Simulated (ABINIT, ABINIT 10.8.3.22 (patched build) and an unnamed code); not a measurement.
# Excitons of KF (Carobbiite): kernels and approximations

Aim: follow the lowest exciton of KF (Carobbiite) as the mesh is refined.

Main program and level: ABINIT 10.8.3.22 (patched build) and the unnamed code; LDA and many-body steps on it, plane waves.

**1. Starting point**

It takes space group Fm-3m (No. 225, cubic). The conventional cell has a = 5.344 Å, b = 5.344 Å, c = 5.344 Å, α = 90.00°, β = 90.00°, γ = 90.00°. Nearest to K lie 6 F at 2.67 Å. Nearest to F lie 6 K at 2.67 Å. Farther neighbours and most contacts between anions are not listed.

The cell and positions come from the Crystallography Open Database and are kept as given unless a step says otherwise.

**2. Empty states on the mesh, 4×4×4 mesh, 38 bands**

This step: ABINIT 10.8.3.22 (patched build); DFT, LDA, plane waves, norm-conserving pseudopotentials.

The sums over transitions need many empty states on a uniform mesh; this step solves for them.

The input, run.abi:

```
acell 3*1.0 Angstrom
rprim 
  0.000000000000 2.671850000000 2.671850000000
  2.671850000000 0.000000000000 2.671850000000
  2.671850000000 2.671850000000 0.000000000000
ntypat 2
znucl 19 9
natom 2
typat 1 2
xred 
  0.000000000000 0.000000000000 0.000000000000
  0.500000000000 0.500000000000 0.500000000000
pp_dirpath "pseudos"
pseudos "K.upf, F.upf"
ecut 36
ngkpt 4 4 4
nshiftk 1
shiftk 0 0 0
kptopt 1
chksymbreak 0
iscf -2
irdden 1
istwfk *1
nband 38
nbdbuf 4
tolwfr 1e-09
nstep 60
prtvol 0
indata_prefix "in"
outdata_prefix "out"
tmpdata_prefix "tmp"
```

Run with:

```bash
$ abinit run.abi > log
```

Numbers of over 12 decimals in the logs are rounded to 6 here.

The log of the run:

```text
.Version 10.8.3.22 of ABINIT. v10.8.2 released Aug 2026.

 Symmetries : space group Fm -3 m (#225); Bravais cF (face-center cubic)
[... echo of the input left out ...]
== DATASET  1 ==================================================================
-   mpi_nproc: 1, omp_nthreads: -1 (-1 if OMP is not activated)

--- !DatasetInfo
iteration_state: {dtset: 1, }
dimensions: {natom: 2, nkpt: 8, mband: 38, nsppol: 1, nspinor: 1, nspden: 1, mpw: 2685, }
cutoff_energies: {ecut:  36.0, pawecutdg:  -1.0, }
[...]
0.86982    0.86982    0.87595    0.87595    0.87595    0.95985    0.95985    0.95985
   1.03271    1.03271    1.17830    1.38092    1.38092    1.38092    1.45888    1.50464
   1.50464    1.59650    1.59650    1.59650    1.87396    1.88344
 prteigrs : prtvol=0 or 1, do not print more k-points.

== END DATASET(S) ==============================================================
================================================================================

 -outvars: echo values of variables after computation  --------
            nband          38
             nkpt           8
          spgroup         225
 [... the other variables as echoed above ...]

 Calculation completed.
```

Elapsed: 8.7 s, on 1 MPI rank of Intel Xeon 6975P-C (Granite Rapids), shared host; peak memory 0.07 GiB.

This step gave:

```yaml
gap: 5.822 eV
k_of_the_valence_top: 0, 0, 0
k_of_the_conduction_bottom: 0, 0, 0
least_direct_gap: 5.822 eV
k_points_computed: 8
lowest_point_of_the_top_converged_band_above_the_valence_top: 39.65 eV
```

On this mesh the gap is 5.822 eV.

The density comes from a self-consistent run that is not shown.

**3. Screening, 4×4×4 mesh, 34 bands, screening to 98 eV**

The RPA dielectric matrix is built and inverted for each q.

This step: RPA screening on LDA, plane waves, norm-conserving pseudopotentials.

Changes to run.abi since step 2:

```diff
@@ -20,10 +20,11 @@
 chksymbreak 0
-iscf -2
-irdden 1
 istwfk *1
-nband 38
-nbdbuf 4
-tolwfr 1e-09
-nstep 60
-prtvol 0
+occopt 1
+irdwfk 1
+optdriver 3
+nband 34
+ecuteps 3.6
+inclvkb 2
+awtr 1
+symchi 1
 indata_prefix "in"
```

Run with:

```bash
$ abinit run.abi > log
```

The log of the run:

```text
.Version 10.8.3.22 of ABINIT. v10.8.2 released Aug 2026.

 Symmetries : space group Fm -3 m (#225); Bravais cF (face-center cubic)
[... echo of the input left out ...]
== DATASET  1 ==================================================================
-   mpi_nproc: 1, omp_nthreads: -1 (-1 if OMP is not activated)

--- !DatasetInfo
iteration_state: {dtset: 1, }
dimensions: {natom: 2, nkpt: 8, mband: 34, nsppol: 1, nspinor: 1, nspden: 1, mpw: 2685, }
cutoff_energies: {ecut:  36.0, pawecutdg:  -1.0, }
[...]
--------------------------------------------------------------------------------
[... chi0 elements left out ...]
 For q-point:  0.000010 0.000020 0.000030
  dielectric constant =   1.9484
  dielectric constant without local fields =   2.1416

  Average fulfillment of the sum rule on Im[epsilon] for q-point    1 :     37.04  [%]
[... wings left out ...]
  q-point number  2        q = ( 0.250000, 0.000000, 0.000000) [r.l.u.]
--------------------------------------------------------------------------------
[... chi0 elements left out ...]
  Average fulfillment of the sum rule on Im[epsilon] for q-point    2 :     54.23  [%]

 [... 6 further q-points ...]
```

Wall time 7 s (1 MPI rank); peak memory 0.15 GiB.

Numbers from this step:

| Property | Result |
| --- | --- |
| ε∞ with local fields, on this mesh, along the program's q direction | 1.948 |
| the same without local fields | 2.142 |
| plasma frequency | 24.05 eV |
| plane waves in the screening matrix | 65 |

Local fields lower ε∞ by 9 %. On a Γ-centred mesh this coarse the value itself is usually too large, while a short band sum pulls it down.

**4. Self-energy, 4×4×4 mesh, 34 bands, screening to 98 eV**

The self-energy is evaluated for the states that the input lists, and the levels follow from it, in one-shot runs by the linearised quasiparticle equation.

This step: G0W0 on LDA, plane waves, norm-conserving pseudopotentials.

Changes to run.abi since step 3:

```diff
@@ -23,8 +23,15 @@
 irdwfk 1
-optdriver 3
+optdriver 4
 nband 34
+gwcalctyp 0
+ecutsigx 36
+symsigma 1
+nkptgw 1
+kptgw 
+  0.0000000000 0.0000000000 0.0000000000
+bdgw 
+  6 12
 ecuteps 3.6
-inclvkb 2
-awtr 1
-symchi 1
+irdscr 1
+ppmodel 1
 indata_prefix "in"
```

Run with:

```bash
$ abinit run.abi > log
```

The log of the run:

```text
.Version 10.8.3.22 of ABINIT. v10.8.2 released Aug 2026.

 Symmetries : space group Fm -3 m (#225); Bravais cF (face-center cubic)
[... echo of the input left out ...]
== DATASET  1 ==================================================================
-   mpi_nproc: 1, omp_nthreads: -1 (-1 if OMP is not activated)

--- !DatasetInfo
iteration_state: {dtset: 1, }
dimensions: {natom: 2, nkpt: 8, mband: 34, nsppol: 1, nspinor: 1, nspden: 1, mpw: 2685, }
cutoff_energies: {ecut:  36.0, pawecutdg:  -1.0, }
[...]
10  10.239 -11.047  -4.836  -2.598   0.891  -0.123  -7.830   3.217  13.455
       11  10.239 -11.047  -4.836  -2.598   0.891  -0.123  -7.830   3.217  13.455
       12  10.239 -11.047  -4.836  -2.598   0.891  -0.123  -7.830   3.217  13.455

== END DATASET(S) ==============================================================
================================================================================

 -outvars: echo values of variables after computation  --------
           etotal      0.0000000000E+00
            nband          34
             nkpt           8
          spgroup         225
 [... the other variables as echoed above ...]

 Calculation completed.
```

Run time: 2 s. Hardware: 1 MPI rank; peak memory 0.18 GiB.

Numbers from this step:

| Quantity | Value |
| --- | --- |
| G0W0 gap on the points computed | 9.96 eV |
| starting gap on the mesh | 5.822 eV |
| k of the valence top | 0, 0, 0 |
| k of the conduction bottom | 0, 0, 0 |
| least direct G0W0 gap on the computed points | 9.96 eV |

The gap on the mesh goes from 5.82 eV to 9.96 eV, a correction of +4.14 eV.

The gap opens by 4.138 eV; the next steps shift the empty bands rigidly by 4.138 eV.

**5. Excitons**

Light makes an electron and a hole together. The Bethe-Salpeter equation adds their screened attraction and their exchange, in a window of bands around the gap.

This step: Bethe-Salpeter equation on LDA with a scissors shift, plane waves, norm-conserving pseudopotentials.

Changes to run.abi since step 4:

```diff
@@ -23,15 +23,17 @@
 irdwfk 1
-optdriver 4
-nband 34
-gwcalctyp 0
-ecutsigx 36
-symsigma 1
-nkptgw 1
-kptgw 
-  0.0000000000 0.0000000000 0.0000000000
-bdgw 
-  6 12
+optdriver 99
+bs_calctype 1
+mbpt_sciss 4.138 eV
+bs_loband 6
+nband 12
+bs_exchange_term 1
+bs_coulomb_term 11
+bs_coupling 0
+bs_algorithm 1
+bs_freq_mesh 0 16 0.1 eV
+zcut 0.15 eV
 ecuteps 3.6
+ecutwfn 18
+inclvkb 2
 irdscr 1
-ppmodel 1
 indata_prefix "in"
```

Run with:

```bash
$ abinit run.abi > log
```

The log of the run:

```text
.Version 10.8.3.22 of ABINIT. v10.8.2 released Aug 2026.

 Symmetries : space group Fm -3 m (#225); Bravais cF (face-center cubic)
[... echo of the input left out ...]
== DATASET  1 ==================================================================
-   mpi_nproc: 1, omp_nthreads: -1 (-1 if OMP is not activated)

--- !DatasetInfo
iteration_state: {dtset: 1, }
dimensions: {natom: 2, nkpt: 8, mband: 12, nsppol: 1, nspinor: 1, nspden: 1, mpw: 960, }
cutoff_energies: {ecut:  18.0, pawecutdg:  -1.0, }
electrons: {nelect:   1.60000000E+01, charge:   0.00000000E+00, occopt:   1.00000000E+00, tsmear:   1.00000000E-02, }

 Exciton: Calculation of dielectric properties by solving the Bethe-Salpeter equation
 in frequency domain and reciprocal space on a transitions basis set.
 Based on a program developed by L. Reining, V. Olevano, F. Sottile,
 S. Albrecht, and G. Onida. Incorporated in ABINIT by M. Giantomassi.

.Using double precision arithmetic ; gwpc =  8

[... cell and pseudopotentials left out ...]
--------------------------------------------------------------------------------

 ==== K-mesh for the wavefunctions ====
 Number of points in the irreducible wedge :     8
[... list of points left out ...]
 Together with 48 symmetry operations and time-reversal symmetry
 yields    64 points in the full Brillouin Zone.

 ==== Q-mesh for the screening function ====
 Number of points in the irreducible wedge :     8
[... list of points left out ...]
 Together with 48 symmetry operations and time-reversal symmetry
 yields    64 points in the full Brillouin Zone.

 vcoul_init : cutoff-mode = AUXILIARY_FUNCTION
 q-points for optical limit:   1
     1)      0.000010    0.000020    0.000030
 setmesh: FFT mesh size selected  =    20x   20x   20
          total number of points  =         8000

 ==== Fundamental parameters for the solution of the Bethe-Salpeter equation: ====
 Algorithm: Direct diagonalization.
 Dimension of the v, W matrices,  npweps  = 65
 Cutoff for the wavefunctions,    npwwfn  = 941
 Number of k-points in the IBZ,   nkibz   = 8
 Highest empty band included,     nband   = 12
 === Spin UP ===
 Number of resonant transitions          768
 Lowest occupied state                   6
 Highest occupied state                  8
 Lowest unoccupied state                 9
 Highest unoccupied state                12
 Minimum frequency [eV]           Emin    =   0.00
 Maximum frequency [eV]           Emax    =  16.00
 Frequency step [eV]              dE      =   0.10
 Lorentzian broadening [eV]       eta     =   0.15
 RPA L0 with KS energies and KS wavefunctions
 Scissors operator energy [eV] =          4.14
 Local fields effects (v term) included
 Excitonic effects (W term) included
 Full W_GG' included
 W is read from an external SCR file
 Resonant-only calculation (Hermitian case)

 Calculating epsilon_Macro(q-->0,w), along the following directions:
 q = (  0.927898  0.000000  0.000000) [r.l.u.]
 q = (  0.000000  0.927898  0.000000) [r.l.u.]
 q = (  0.000000  0.000000  0.927898) [r.l.u.]
 q = (  0.000000  0.803584  0.803584) [r.l.u.]
 q = (  0.803584  0.000000  0.803584) [r.l.u.]
 q = (  0.803584  0.803584  0.000000) [r.l.u.]
 Number of electrons calculated from density =   15.9806; Expected =   16.0000
 average of density, n =  0.062077
 r_s =    1.5667
 omega_plasma =   24.0337 [eV]

. Writing resonant excitonic Hamiltonian on file out_BSR; file size=   0.00 [Gb].
 Direct diagonalization of the resonant excitonic Hamiltonian, Matrix size= 768
. Using LAPACK sequential version.
 Excitonic eigenvalues in eV up to n=   32
   8.17241   8.17558   8.17608   9.33210   9.33895   9.34017   9.82111   9.83735
   9.84029   9.87995   9.88988   9.92701   9.93230   9.93705  10.25575  10.25735
  10.25816  10.26500  10.26662  10.36108  10.36233  10.36267  10.37496  10.37562
  10.38730  10.38808  10.39224  10.39464  10.39831  10.40120  10.40942  10.41374

 First excitonic eigenvalue=    8.17 [eV]
 Last  excitonic eigenvalue=   17.74 [eV]

 GW  direct gap       9.96  0.00 [eV]
 EXC direct gap       8.17  0.00 [eV]
 EXC binding energy   1.79  0.00 [eV]

 Excitonic eigenvalues up to the GW energy gap [eV]
  1 (  8.17  0.00)
  2 (  8.18  0.00)
  3 (  8.18  0.00)
  4 (  9.33  0.00)
  5 (  9.34  0.00)
  6 (  9.34  0.00)
[...]
12 (  9.93  0.00)
 13 (  9.93  0.00)
 14 (  9.94  0.00)

 Macroscopic dielectric function:
 omega [eV] <KS_RPA_nlf>  <GW_RPA_nlf>  <BSE>
   0.0000   1.4601   0.0000   1.3180   0.0000   1.4105  -0.0000
   0.1000   1.4602   0.0002   1.3180   0.0001   1.4106   0.0001
   0.2000   1.4604   0.0003   1.3181   0.0001   1.4107   0.0002
   0.3000   1.4607   0.0005   1.3182   0.0002   1.4109   0.0004
   0.4000   1.4611   0.0007   1.3183   0.0002   1.4112   0.0005
   0.5000   1.4616   0.0009   1.3184   0.0003   1.4116   0.0006
   0.6000   1.4622   0.0010   1.3186   0.0003   1.4120   0.0007
   0.7000   1.4630   0.0012   1.3189   0.0004   1.4125   0.0009
   0.8000   1.4638   0.0014   1.3191   0.0004   1.4131   0.0010
   0.9000   1.4648   0.0016   1.3194   0.0005   1.4138   0.0011

 Writing KS-RPA macroscopic dielectric function without local fields to file: out_RPA_NLF_MDF
 Writing GW-RPA macroscopic dielectric function without local fields to file: out_GW_NLF_MDF
 Writing EXC Macroscopic dielectric function to file: out_EXC_MDF

== END DATASET(S) ==============================================================
================================================================================

 -outvars: echo values of variables after computation  --------
           etotal      0.0000000000E+00
            nband          12
             nkpt           8
          spgroup         225
 [... the other variables as echoed above ...]

 Calculation completed.
```

The job ended after 17 s (1 MPI rank; peak memory 0.08 GiB).

This step gave:

```yaml
direct_gap_of_the_transition_levels: 9.96 eV
transitions_in_the_window: 768
first_strong_exciton_over_a_fiftieth_of_the_strongest_listed: 8.172 eV
lowest_state: 8.172 eV
binding_of_the_lowest_state_below_the_direct_gap: 1.788 eV
coulomb_term_of_one_mesh_cell: 1.559 eV
```

The binding is 1.1 times the screened Coulomb term of one mesh cell (1.56 eV), so it is not shown settled.

The lowest state lies at 8.172 eV, 1.788 eV under the direct gap.

Lines within 3 meV are set at the lowest of them, and the highest group, which the list may cut short, is left out. Lines of the exciton spectrum (strongest = 100):

| position (eV) | lines merged | oscillator strength, relative |
| --- | --- | --- |
| 8.172 | 1 | 53 |
| 8.176 | 2 | 100 |
| 9.332 | 1 | 49 |
| 9.339 | 2 | 90 |
| 9.821 | 1 | 0.0 |
| 9.837 | 2 | 0.0 |
| 9.880 | 1 | 0.0 |
| 9.890 | 1 | 0.0 |
| 9.927 | 1 | 0.1 |
| 9.932 | 1 | 0.1 |
| 9.937 | 1 | 0.1 |

The ε₂ has structure finer than the step of the table below, so its rows give means over 0.5 eV, whole bins alone (the curve runs from 0 to 15.9 eV). Peaks (eV: height): BSE 8.20: 2.85, 9.30: 2.55, 10.40: 1.30, 11.20: 1.50, 12.30: 1.16, 13.80: 0.866; no electron-hole interaction 10.00: 0.504, 11.80: 2.09, 13.10: 1.85, 14.00: 2.72; Kohn-Sham, no shift 5.80: 0.525, 7.70: 2.05, 9.00: 1.90, 9.90: 2.62, 11.70: 1.57.

Mean over the three Cartesian directions of q; broadening 0.15 eV; transition window only. Limits: finite bands, cutoff and mesh; coarse k mesh; exciton not shown settled in the k mesh. Table of ε₂ by photon energy; means over each step:

```csv
photon energy (eV),BSE,no electron-hole interaction,"Kohn-Sham, no shift"
0.5,6.2e-4,2.8e-4,8.6e-4
1.0,0.00125,5.4e-4,0.0018
1.5,0.00193,8.3e-4,0.00280
2.0,0.00269,0.00112,0.00392
2.5,0.00355,0.00143,0.00531
3.0,0.00457,0.00179,0.00704
3.5,0.00580,0.00218,0.00943
4.0,0.00738,0.0026,0.0130
4.5,0.00947,0.00311,0.0192
5.0,0.0124,0.00374,0.0352
5.5,0.0167,0.00444,0.163
6.0,0.0237,0.00531,0.283
6.5,0.0367,0.00646,0.0972
7.0,0.0670,0.00792,0.218
7.5,0.187,0.00993,1.40
8.0,1.46,0.0130,0.892
8.5,0.883,0.0181,0.425
9.0,0.796,0.0296,1.49
9.5,1.42,0.0897,1.21
10.0,0.432,0.336,2.05
10.5,0.975,0.104,1.03
11.0,1.06,0.152,0.633
11.5,1.08,0.959,1.14
12.0,0.831,1.30,0.964
12.5,1.04,0.390,0.505
13.0,0.483,1.24,0.433
13.5,0.410,1.19,0.322
14.0,0.743,2.02,0.0882
14.5,0.511,1.29,0.0334
15.0,0.308,0.590,0.0209
15.5,0.329,0.992,0.0150
```

**6. Triplet (no exchange term)**

Changes to run.abi since step 5:

```diff
@@ -27,4 +27,4 @@
 bs_loband 6
-nband 12
-bs_exchange_term 1
+nband 10
+bs_exchange_term 0
 bs_coulomb_term 11
@@ -32,3 +32,3 @@
 bs_algorithm 1
-bs_freq_mesh 0 16 0.1 eV
+bs_freq_mesh 0 14 0.1 eV
 zcut 0.15 eV
```

Run with:

```bash
$ abinit run.abi > log
```

The log of the run:

```text
.Version 10.8.3.22 of ABINIT. v10.8.2 released Aug 2026.

 Symmetries : space group Fm -3 m (#225); Bravais cF (face-center cubic)
[... echo of the input left out ...]
== DATASET  1 ==================================================================
-   mpi_nproc: 1, omp_nthreads: -1 (-1 if OMP is not activated)

--- !DatasetInfo
iteration_state: {dtset: 1, }
dimensions: {natom: 2, nkpt: 8, mband: 10, nsppol: 1, nspinor: 1, nspden: 1, mpw: 960, }
cutoff_energies: {ecut:  18.0, pawecutdg:  -1.0, }
electrons: {nelect:   1.60000000E+01, charge:   0.00000000E+00, occopt:   1.00000000E+00, tsmear:   1.00000000E-02, }

 Exciton: Calculation of dielectric properties by solving the Bethe-Salpeter equation
 in frequency domain and reciprocal space on a transitions basis set.
 Based on a program developed by L. Reining, V. Olevano, F. Sottile,
 S. Albrecht, and G. Onida. Incorporated in ABINIT by M. Giantomassi.

.Using double precision arithmetic ; gwpc =  8

[... cell and pseudopotentials left out ...]
--------------------------------------------------------------------------------

 ==== K-mesh for the wavefunctions ====
 Number of points in the irreducible wedge :     8
[... list of points left out ...]
 Together with 48 symmetry operations and time-reversal symmetry
 yields    64 points in the full Brillouin Zone.

 ==== Q-mesh for the screening function ====
 Number of points in the irreducible wedge :     8
[... list of points left out ...]
 Together with 48 symmetry operations and time-reversal symmetry
 yields    64 points in the full Brillouin Zone.

 vcoul_init : cutoff-mode = AUXILIARY_FUNCTION
 q-points for optical limit:   1
     1)      0.000010    0.000020    0.000030
 setmesh: FFT mesh size selected  =    20x   20x   20
[...]
average of density, n =  0.062077
 r_s =    1.5667
 omega_plasma =   24.0337 [eV]

. Writing resonant excitonic Hamiltonian on file out_BSR; file size=   0.00 [Gb].
 Direct diagonalization of the resonant excitonic Hamiltonian, Matrix size= 384
. Using LAPACK sequential version.
 Excitonic eigenvalues in eV up to n=   32
   8.15888   8.16278   8.16318   9.32618   9.33498   9.33619   9.84238   9.85488
   9.85647   9.88478   9.89455   9.92606   9.93072   9.93926  10.03358  10.25586
  10.25747  10.25829  10.26533  10.26694  10.36222  10.36338  10.36379  10.37629
  10.38294  10.38966  10.39403  10.39427  10.39706  10.40509  10.40630  10.42190

 First excitonic eigenvalue=    8.16 [eV]
 Last  excitonic eigenvalue=   13.76 [eV]

 GW  direct gap       9.96  0.00 [eV]
 EXC direct gap       8.16  0.00 [eV]
 EXC binding energy   1.80  0.00 [eV]

 Excitonic eigenvalues up to the GW energy gap [eV]
  1 (  8.16  0.00)
  2 (  8.16  0.00)
  3 (  8.16  0.00)
[...]
13 (  9.93  0.00)
 14 (  9.94  0.00)

 Macroscopic dielectric function:
 omega [eV] <KS_RPA_nlf>  <GW_RPA_nlf>  <BSE>
   0.0000   1.3528   0.0000   1.2383   0.0000   1.3108  -0.0000
   0.1000   1.3529   0.0001   1.2383   0.0000   1.3108   0.0001
   0.2000   1.3530   0.0003   1.2383   0.0001   1.3109   0.0002
[...]
0.8000   1.3560   0.0012   1.2392   0.0004   1.3130   0.0008
   0.9000   1.3569   0.0014   1.2394   0.0004   1.3136   0.0009

 Writing KS-RPA macroscopic dielectric function without local fields to file: out_RPA_NLF_MDF
 Writing GW-RPA macroscopic dielectric function without local fields to file: out_GW_NLF_MDF
 Writing EXC Macroscopic dielectric function to file: out_EXC_MDF

== END DATASET(S) ==============================================================
================================================================================

 -outvars: echo values of variables after computation  --------
           etotal      0.0000000000E+00
            nband          10
             nkpt           8
          spgroup         225
 [... the other variables as echoed above ...]

 Calculation completed.
```

Wall time 4.9 s (1 MPI rank); peak memory 0.08 GiB.

The lowest triplet lies at 8.159 eV; without spin-orbit coupling triplets are dark, so no spectrum is read.

(Continued in part 2 of 3.)

[Paths, hosts, dates, memory and timing lines, banners, echoed tables and standing remarks are left out of the program output.]

[Logs are printed without paths, hosts, clocks, repeated set-up lines and the standing remarks that a program may print on its own settings, such as how far it seeks lower states.]

[Runs of the session that timed out or met a known fault of the program may be left out.]

[Hosts, paths, dates, database ids (printed as entryN), source tags and the programs' standing remarks are cut or masked in the printed files.]

[G0W0 gaps are taken among the corrected bands and points alone; a level outside them can change the order at an edge.]

[Where the unnamed code stands beside ABINIT at settings called matched, ABINIT's density can come from a denser mesh and the files from another edition; pairs whose starting gaps differed by over 0.03 eV were left out, so agreement reads better than it is.]
